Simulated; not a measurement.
Consider MnIn4, space group Im-3m.

```
Mn In
1.0
    -3.00568    3.00568    3.00568
     3.00568   -3.00568    3.00568
     6.01135    6.01135   -6.01135
Mn In
2 8
Direct
  0.00000 0.00000 0.00000
  0.00000 0.00000 0.50000
  0.00000 0.00000 0.25000
  0.00000 0.00000 0.75000
  0.00000 0.50000 0.00000
  0.00000 0.50000 0.50000
  0.50000 0.00000 0.00000
  0.50000 0.00000 0.50000
  0.50000 0.50000 0.25000
  0.50000 0.50000 0.75000
```

Method: LDA; plane-wave spin-polarised DFT, collinear, default PAW files, self-consistent single point. Run with cutoff 420 eV, 10×10×5 k-mesh, Fermi-Dirac occupations, smearing width 0.1 eV, initial order antiferro q=(0,0,1/2) +-, supercell matrix ([1, 0, 0], [0, 1, 0], [0, 0, 2]), start orbitals atoms, starting moments 3.5 -3.5 0 0 0 0 0 0 0 0 μB. Functional: LDA. The compound is invented; its stability against other structures was not tested.

In doubt: warnings of the run leave room for a lower electronic state, so energies may not be the lowest and differences between runs may mislead.

Q: Give the site moment at this level of theory.

Opposed moments of equal size cancel, so the cell has no net moment. Symmetry leaves 3 kinds of site among the 10 atoms, and equivalent atoms carry values of equal size. Of the site moment by atom, the largest in size is 0.863 μB, on Mn1.

Site moment by atom:

```
atom  site moment (μB)
 Mn1             0.863
 Mn2            -0.863
 In3             0.000
 In4             0.000
 In5            -0.016
 In6             0.016
 In7            -0.016
 In8             0.016
 In9             0.000
In10             0.000
```

Measured cost: 4.5 min on 2 threads of Arm Neoverse V1, shared host (SCF, LDA, spin-polarised, MnIn4, 10 atoms, k-mesh 10×10×5, cutoff 420 eV).

[Logs and program files are shortened in this print: banners, set-up blocks, solver, clock and traceback lines can be left out without a mark of their own.]

[Logs are printed without paths, hosts, clocks, repeated set-up lines and the standing remarks that a program may print on its own settings, such as how far it seeks lower states.]

[Hosts, paths, dates, database ids (printed as entryN), source tags and the programs' standing remarks are cut or masked in the printed files.]

[Where a cell is said to come from a database of computed structures, the database is the Materials Project.]
